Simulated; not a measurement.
## The (211) face of fcc Pb (16-atom slab): surface electronic structure

Wanted: the bands by layer, the work function or ionisation potential, and valence spectra of the (211) face of fcc Pb (16-atom slab). Spin–orbit coupling is left out of the bands unless a step names it.

Calculated with an electronic-structure code; DFT, PBEsol, plane-wave PAW, default files, scalar-relativistic.

This is a report of a sequence of runs, with most program output left out.

### 1. Set-up

Symmetry: Fm-3m, No. 225, cubic system. The conventional cell has a = 4.950 Å, b = 4.950 Å, c = 4.950 Å, α = 90.00°, β = 90.00°, γ = 90.00°. Nearest to Pb lie 12 Pb at 3.50 Å.

Structure file:

```cif
data_structure
_symmetry_space_group_name_H-M 'Fm-3m'
_symmetry_Int_Tables_number 225
_cell_length_a 4.9500
_cell_length_b 4.9500
_cell_length_c 4.9500
_cell_angle_alpha 90.000
_cell_angle_beta 90.000
_cell_angle_gamma 90.000
_cell_volume 121.29
loop_
_atom_site_label
_atom_site_type_symbol
_atom_site_symmetry_multiplicity
_atom_site_Wyckoff_symbol
_atom_site_fract_x
_atom_site_fract_y
_atom_site_fract_z
_atom_site_occupancy
Pb1 Pb 4 a 0.00000 0.00000 0.00000 1
```

### 2. The crystal that the slab is cut from

The crystal itself, as given and without relaxation, is the reference for what the surface changes.

input.yaml reads:

```yaml
crystal:
  lattice:
    - [0.0, 2.47502, 2.47502]
    - [2.47502, 0.0, 2.47502]
    - [2.47502, 2.47502, 0.0]
  atoms:
    - { symbol: Pb, position: [0.0, 0.0, 0.0] }
kpoints:
  mp_grid: { grid: [8, 8, 8] }
scf:
  occupations: { method: fermi_dirac, width: 0.05 }
  n_extra_bands: 4
hamiltonian:
  xc: pbesol
  pseudopotentials: { kind: paw }
output:
  forces: true
  stress: true
```

Started as:

```console
$ dft run input.yaml --threads 4 --pin off --max-ram 12288MiB --backend cpu --events-out ev --progress --plain --runs-dir out
```

It took 0.4 s on 4 threads of Arm Neoverse V1, shared host; peak memory 0.27 GiB; 0.9 s of CPU time.

Numbers from this step:

| Quantity | Value |
| --- | --- |
| free energy | -11754.9598 eV |
| energy at zero smearing | -11754.9585 eV |
| smearing term TS | 0.002563 eV |
| Fermi energy | 10.74 eV |
| symmetry operations | 48 |
| pressure | -0.2748 GPa |

The run ends at a pressure of -0.27 GPa.

### 3. Relaxing the atoms

System of this step: Pb. The cell holds 16 atoms: 16 Pb. Its edges and angles: a = 3.500 Å, b = 11.069 Å, c = 29.156 Å, α = 90.0°, β = 90.0°, γ = 129.2°. It derives from Pb. How the cell was made: stoichiometric; both faces alike. Regions: L1, 1 atom (1 Pb); L2, 1 atom (1 Pb); L3, 1 atom (1 Pb); mid, 4 atoms (4 Pb); rest, 9 atoms (9 Pb). Vacuum lies along c.

The cut or typed positions aren't at rest, and spectra shift with geometry, so the relaxation comes first. 6 atoms are held to stand for the bulk.

input.yaml reads:

```yaml
crystal:
  lattice:
    - [3.5002068511, 0.0, 0.0]
    - [-7.0004137023, 8.5737207795, 0.0]
    - [0.0, 0.0, 29.156340258]
  atoms:
    - { symbol: Pb, position: [0.041666667, 0.020833333, 0.759914998] }
    - { symbol: Pb, position: [0.875, 0.6875, 0.725259665] }
    - { symbol: Pb, position: [0.708333333, 0.354166667, 0.690604332] }
    - { symbol: Pb, position: [0.541666667, 0.020833333, 0.655948999] }
    - { symbol: Pb, position: [0.375, 0.6875, 0.621293666] }
    - { symbol: Pb, position: [0.208333333, 0.354166667, 0.586638333] }
    - { symbol: Pb, position: [0.041666667, 0.020833333, 0.551983] }
    - { symbol: Pb, position: [0.875, 0.6875, 0.517327667] }
    - { symbol: Pb, position: [0.708333333, 0.354166667, 0.482672333] }
    - { symbol: Pb, position: [0.541666667, 0.020833333, 0.448017] }
    - { symbol: Pb, position: [0.375, 0.6875, 0.413361667] }
    - { symbol: Pb, position: [0.208333333, 0.354166667, 0.378706334] }
    - { symbol: Pb, position: [0.041666667, 0.020833333, 0.344051001] }
    - { symbol: Pb, position: [0.875, 0.6875, 0.309395668] }
    - { symbol: Pb, position: [0.708333333, 0.354166667, 0.274740335] }
    - { symbol: Pb, position: [0.541666667, 0.020833333, 0.240085002] }
kpoints:
  mp_grid: { grid: [12, 12, 1] }
scf:
  occupations: { method: fermi_dirac, width: 0.05 }
  n_extra_bands: 13
hamiltonian:
  xc: pbesol
  pseudopotentials: { kind: paw }
output:
  forces: true
  write_potential: true
  volumetric_format: []
relax:
  f_tol: 0.03
  max_steps: 45
  constraints: [{ sites: [5, 6, 7, 8, 9, 10] }]
```

Wall time 6.9 min (4 threads); peak memory 4.8 GiB.

Relaxation path:

| step | energy less that of the first step (eV) | largest force component (eV/Å) |
| --- | --- | --- |
| 1 | 0.0000 | 0.5501 |
| 2 | -0.1859 | 0.1549 |
| 3 | -0.2035 | 0.0477 |
| 4 | -0.2046 | 0.0082 |

The run keeps the 4 symmetry operations that it works with, so distortions that break them were not tested.

The atoms that moved most (Å):

| atom | dx | dy | dz | length |
| --- | --- | --- | --- | --- |
| Pb16 | 0.000 | 0.100 | 0.284 | 0.301 |
| Pb1 | 0.000 | -0.100 | -0.284 | 0.301 |
| Pb15 | 0.000 | -0.048 | 0.122 | 0.131 |
| Pb2 | 0.000 | 0.048 | -0.122 | 0.131 |
| Pb4 | 0.000 | 0.009 | -0.054 | 0.054 |
| Pb13 | 0.000 | -0.009 | 0.054 | 0.054 |
| Pb3 | 0.000 | -0.025 | -0.044 | 0.050 |
| Pb14 | 0.000 | 0.025 | 0.044 | 0.050 |

This step gave:

| Property | Result |
| --- | --- |
| free energy | -188077.5672 eV |
| energy at zero smearing | -188077.5329 eV |
| smearing term TS | 0.06865 eV |
| Fermi energy | 4.287 eV |
| symmetry operations | 4 |
| work function, upper face | 3.836 eV |
| work function, lower face | 3.836 eV |

The relaxation ends 13 meV an atom lower, with a largest force component of 0.0082 eV/Å on the free atoms.

### 4. Bands by layer

The main run: bands along the zone's path, each state's share in the top and middle regions, the DOS and the planar potential.

input.yaml reads:

```yaml
crystal:
  lattice:
    - [3.5002068511, 0.0, 0.0]
    - [-7.0004137022, 8.5737207795, 0.0]
    - [0.0, 0.0, 29.156340258]
  atoms:
    - { symbol: Pb, position: [0.0184131678, 0.0092065839, 0.7501842083] }
    - { symbol: Pb, position: [0.8861028322, 0.6930514161, 0.7210692545] }
    - { symbol: Pb, position: [0.7025242766, 0.3512621383, 0.6891072161] }
    - { symbol: Pb, position: [0.5437802121, 0.021890106, 0.654107343] }
    - { symbol: Pb, position: [0.3754028574, 0.6877014287, 0.6213842909] }
    - { symbol: Pb, position: [0.2083333337, 0.3541666668, 0.586638333] }
    - { symbol: Pb, position: [0.0416666667, 0.0208333333, 0.551983] }
    - { symbol: Pb, position: [0.8749999997, 0.6874999998, 0.517327667] }
    - { symbol: Pb, position: [0.7083333337, 0.3541666668, 0.482672333] }
    - { symbol: Pb, position: [0.5416666667, 0.0208333333, 0.448017] }
    - { symbol: Pb, position: [0.3749999997, 0.6874999998, 0.413361667] }
    - { symbol: Pb, position: [0.2079304759, 0.353965238, 0.3786157091] }
    - { symbol: Pb, position: [0.0395531213, 0.0197765606, 0.345892657] }
    - { symbol: Pb, position: [0.8808090567, 0.6904045284, 0.3108927839] }
    - { symbol: Pb, position: [0.6972305012, 0.3486152506, 0.2789307455] }
    - { symbol: Pb, position: [0.5649201655, 0.0324600828, 0.2498157917] }
kpoints:
  mp_grid: { grid: [14, 14, 1] }
scf:
  occupations: { method: fermi_dirac, width: 0.05 }
  n_extra_bands: 28
hamiltonian:
  xc: pbesol
  pseudopotentials: { kind: paw }
output:
  forces: true
  write_potential: true
  volumetric_format: []
  efg: { contact_densities: true }
  dos:
    projected: true
    de: 0.05
    e_range: [-30, 12]
    method: { smearing: { sigma: 0.15, scheme: gaussian } }
  eigenstates:
    kpoints:
      - [0.5, 0.0, 0.0]
      - [0.45, 0.0, 0.0]
      - [0.4, 0.0, 0.0]
      - [0.35, 0.0, 0.0]
      - [0.3, 0.0, 0.0]
      - [0.25, 0.0, 0.0]
      # [... 27 more points ...]
      - [0.375, -0.375, 0.0]
      - [0.4375, -0.4375, 0.0]
    e_range: [-8.0, 4.0]
    unfold:
      supercell_matrix: [[1, 0, 0], [0, 1, 0], [0, 0, 1]]
      layers:
        axis: 3
        edges: [0.112625, 0.328392, 0.421422, 0.578578, 0.671606, 0.887374]
```

Elapsed: 5.3 min, on 4 threads; peak memory 6.1 GiB.

This step gave:

```
free energy                                    : -188077.5891 eV
energy at zero smearing                        : -188077.5584 eV
smearing term TS                               : 0.06128 eV
Fermi energy                                   : 4.274 eV
zero of energy                                 : Fermi level
share of occupied states in no projected shell : 0.0028 of the occupied states in the window
DOS at the Fermi level                         : 7.484 states/eV/cell
work function, upper face                      : 3.847 eV
work function, lower face                      : 3.847 eV
```

A(k,E), total over k along the path and E. Zero: Fermi level.

Ten even steps from '_' (0.2 eV⁻¹) to '@' (9.8 eV⁻¹), each cell a mean:
```
--==++**##****==--==++**----========++****++==--++++==++--==
++******==****==++==++##==++**++++++++**++++====++++**##++==
%%####**++++++====++++++**++##++++**++++++++====++++**++++**
@@##++==++++++++==------**##**++==++**==++====++++**++==****
++++====++++++==----::::****==++**++++++++==--====++++====**
++==--++++====::::----==++++--++++++++======::::--==++--==++
++====++--====--::--::::++==========------==--::--++++++==++
::==**++====::::::::....----++==++++==----::::..--++==++==--
..--++++====--==------==--==============------------==++++--
::::====++--::::==::::::======**##++==::::::::++--::==++++++
--==++++++--::====::::--##**++**####++==--::==++====**++**##
++******==--====--==--==####**##**++--::--====::==++++##**##
%%##++++--::----------::::==**==--::::..::----::::::--==--::
##==::..::--::..::::::..------..____::::::::..::....__..::--
....________________::::::::..________....______________::::
______________________....________________________________..
____________________________________________________________
____________________________________________________________
____________________________________________________________
::::..::::..__________..::::....__........__________..::::::
******++==--::......::--++**++++====------::......::==****++
****++==----::::::::::--==++****====----::::::::::::========
```
Columns: k along the path (Å⁻¹) from 0 to 3.91 (not evenly spaced); rows upwards: E (eV) from -7.7 to 3.7.

A(k,E), top over k along the path and E. Zero: Fermi level.

Ten even steps from '_' (0.03 eV⁻¹) to '@' (1.79 eV⁻¹), each cell a mean:
```
==++**########++==++**##======++====****####++==####++**==++
######++++************##++**##**++++******************##**==
@@%%##******++++==++++**##**##++++******++++++++++********##
@@##++==****++====--==--####**++++++##++**++====++##++==####
++**++++++**++======----##**++**********++++====++****++++##
##++==****++==------==++**++==********++++==----==****++++**
==++++++======----==--::++++++++++++====--==----==++****++++
::==**++++++--::::::::..--==++++##**++==--::::::--++++**==--
..--******++====--====++--====++++++**++======--==++******==
::--++++++--::--++::::::++++==**%%**==--::::--++----++++**++
--++****++==--++++--::--##****######++==----==++++++******##
####**++--==++==--======####****++==----==++==--======****##
%%**==--::::::::::----::::==++--::..::::::--::::::..::----::
++--..__..::........::::----::..____..::::........____..::--
....________________..::......__________..______________....
____________________________________________________________
____________________________________________________________
____________________________________________________________
____________________________________________________________
::::::::::..__________..::::::............__________..::::::
####**++==--::......::--******++++====----::......::==****++
****++--------::::::----++******++==--------::::::--====++++
```
Columns: k along the path (Å⁻¹) from 0 to 3.91 (not evenly spaced); rows upwards: E (eV) from -7.7 to 3.7.

A(k,E), middle over k along the path and E. Zero: Fermi level.

Ten even steps from '_' (0.04 eV⁻¹) to '@' (2.82 eV⁻¹), each cell a mean:
```
----==**##++==--::--++++--::--====--++++**==--::========----
==++****==++++------==**--==**++==++++++==++----====**##++--
##**##**==++++==--====++**++##====++======++----==++++**++**
@@##++--++++==++++----::******++====**--====++++++**====****
++++--==++++==----::::::++++==++++++==++**==--====++++====++
++--::++++++==::::------++==--++++**++++==--::::--==**--==++
++======----==::::--::::++++========--::::==::::--++++++==++
::==**==----::::::::....----++--++++----::..::..::++==++==--
..--======--::==::::::----============----::------::==++++--
::::======::..::==......====--++++==--::....::++::::========
::==++++==--::--==::..::**++++**##**++==::..--==----**++****
==++##**======--::----==%%##**##****==::--==--::--++**####%%
####++**::::--==--==--::::==**++----::::::--==------====--::
@@++--..::--::::::::::..::::--::____::::::--::::::..__::::::
::::..____________..--------..________::::..____________::--
______________________....________________________________..
____________________________________________________________
____________________________________________________________
____________________________________________________________
......::::..__________..::::....__........__________....::::
++++++==--::::......::--==++++====------::........::--++**==
****++====::::....::::::====**++==----::::::....::::--======
```
Columns: k along the path (Å⁻¹) from 0 to 3.91 (not evenly spaced); rows upwards: E (eV) from -7.7 to 3.7.

Peaks of A(k,E) at the labelled points: for each region the eleven nearest the zero at most, each over 6 % of that point's highest, and the highest may be left out; weight and spread sum the levels within three half widths or 0.3 eV, so near peaks share levels. Peaks of the spectral function, the first 40 of 157 rows:

| point | weight on | E (eV) | A (1/eV) | weight near the peak | rms spread of levels (eV) |
| --- | --- | --- | --- | --- | --- |
| (½,0) | total | -6.9 | 7.288 | 8 | 0.236 |
| (½,0) | total | -3.22 | 9.389 | 10 | 0.272 |
| (½,0) | total | -2.66 | 9.548 | 12 | 0.382 |
| (½,0) | total | -2.12 | 5.037 | 6 | 0.241 |
| (½,0) | total | -1.4 | 4.028 | 2 | 0 |
| (½,0) | total | 0.18 | 5.079 | 4 | 0.154 |
| (½,0) | total | 0.44 | 5.593 | 8 | 0.351 |
| (½,0) | total | 0.94 | 6.915 | 6 | 0.247 |
| (½,0) | total | 2.08 | 12.95 | 14 | 0.342 |
| (½,0) | total | 2.6 | 8.894 | 12 | 0.311 |
| (½,0) | total | 3.38 | 4.738 | 6 | 0.45 |
| (½,0) | top | -6.92 | 1.546 | 1.558 | 0.22 |
| (½,0) | top | -3.16 | 1.191 | 1.477 | 0.262 |
| (½,0) | top | -2.66 | 1.91 | 2.305 | 0.367 |
| (½,0) | top | -2.1 | 1.312 | 1.329 | 0.246 |
| (½,0) | top | -1.4 | 0.855 | 0.421 | 0 |
| (½,0) | top | 0.18 | 0.902 | 0.651 | 0.153 |
| (½,0) | top | 0.44 | 0.946 | 1.625 | 0.358 |
| (½,0) | top | 1 | 1.592 | 1.578 | 0.354 |
| (½,0) | top | 2.08 | 2.386 | 2.528 | 0.328 |
| (½,0) | top | 2.56 | 1.857 | 2.482 | 0.318 |
| (½,0) | top | 3.38 | 0.893 | 1.345 | 0.465 |
| (½,0) | middle | -6.84 | 1.618 | 2.096 | 0.239 |
| (½,0) | middle | -3.26 | 3.575 | 2.698 | 0.161 |
| (½,0) | middle | -2.64 | 1.995 | 2.208 | 0.376 |
| (½,0) | middle | -2.1 | 1.26 | 1.306 | 0.25 |
| (½,0) | middle | -1.4 | 1.159 | 0.588 | 0 |
| (½,0) | middle | 0.18 | 1.698 | 1.346 | 0.153 |
| (½,0) | middle | 0.42 | 1.715 | 1.993 | 0.299 |
| (½,0) | middle | 0.88 | 1.768 | 1.524 | 0.236 |
| (½,0) | middle | 2.06 | 3.87 | 3.181 | 0.248 |
| (½,0) | middle | 2.64 | 2.369 | 3.278 | 0.298 |
| (½,0) | middle | 3.4 | 1.346 | 1.412 | 0.387 |
| Γ | total | -7.4 | 2.243 | 4 | 0.43 |
| Γ | total | -6.9 | 1.977 | 2 | 0.251 |
| Γ | total | -3.04 | 3.865 | 3 | 0.132 |
| Γ | total | -1.78 | 5.418 | 7 | 0.293 |
| Γ | total | -1.4 | 6.652 | 8 | 0.293 |
| Γ | total | -0.46 | 2.632 | 2 | 0.26 |
| Γ | total | 0.44 | 3.579 | 2 | 0.064 |

The DOS has structure finer than the step of the table below, so its rows give means over 1 eV, whole bins alone (the curve runs from -19.1 to 3.58 eV). Peaks (eV: height): total -16.9: 352; Pb 6p -2.1: 11.7, -0.6: 8.17, 2.2: 12.7, 2.7: 11.9; Pb 6s -6.8: 12.0; Pb 5d -16.9: 351.

The DOS by E, zero at the Fermi level; means over each step; values in states/eV/cell:

| E (eV) | total | Pb 6p | Pb 6s | Pb 5d |
| --- | --- | --- | --- | --- |
| -18 | 0.0160 | 2.8e-5 | 1.4e-5 | 0.0159 |
| -17 | 158 | 0.330 | 0.113 | 158 |
| -16 | 1.63 | 0.00177 | 2.4e-4 | 1.63 |
| -15 | 0 | 0 | 0 | 0 |
| -14 | 0 | 0 | 0 | 0 |
| -13 | 0 | 0 | 0 | 0 |
| -12 | 0.308 | 0.0414 | 0.266 | 0 |
| -11 | 2.67 | 0.720 | 1.94 | 0.00433 |
| -10 | 4.15 | 1.30 | 2.82 | 0.0168 |
| -9 | 5.94 | 1.59 | 4.30 | 0.0366 |
| -8 | 9.48 | 1.54 | 7.85 | 0.0643 |
| -7 | 9.39 | 0.702 | 8.62 | 0.0361 |
| -6 | 0.0681 | 0.00152 | 0.0662 | 0 |
| -5 | 0 | 3.9e-5 | 0 | 0 |
| -4 | 1.32 | 1.25 | 0.0483 | 0.00324 |
| -3 | 6.67 | 6.14 | 0.395 | 0.0285 |
| -2 | 11.6 | 10.1 | 1.21 | 0.0510 |
| -1 | 8.31 | 6.97 | 1.15 | 0.0340 |
| 0 | 8.13 | 7.09 | 0.827 | 0.0376 |
| 1 | 10.2 | 9.05 | 0.766 | 0.0416 |
| 2 | 12.1 | 10.9 | 0.555 | 0.0358 |
| 3 | 12.4 | 10.8 | 0.412 | 0.0276 |

(Continued in part 2 of 2.)

[Logs are printed without paths, hosts, clocks, repeated set-up lines and the standing remarks that a program may print on its own settings, such as how far it seeks lower states.]

[Hosts, paths, dates, database ids (printed as entryN), source tags and the programs' standing remarks are cut or masked in the printed files.]

[Maps of the electrostatic potential energy from the program leave out the sawtooth potential of an applied field or a dipole correction, so their vacuum need not be flat; work functions include it.]
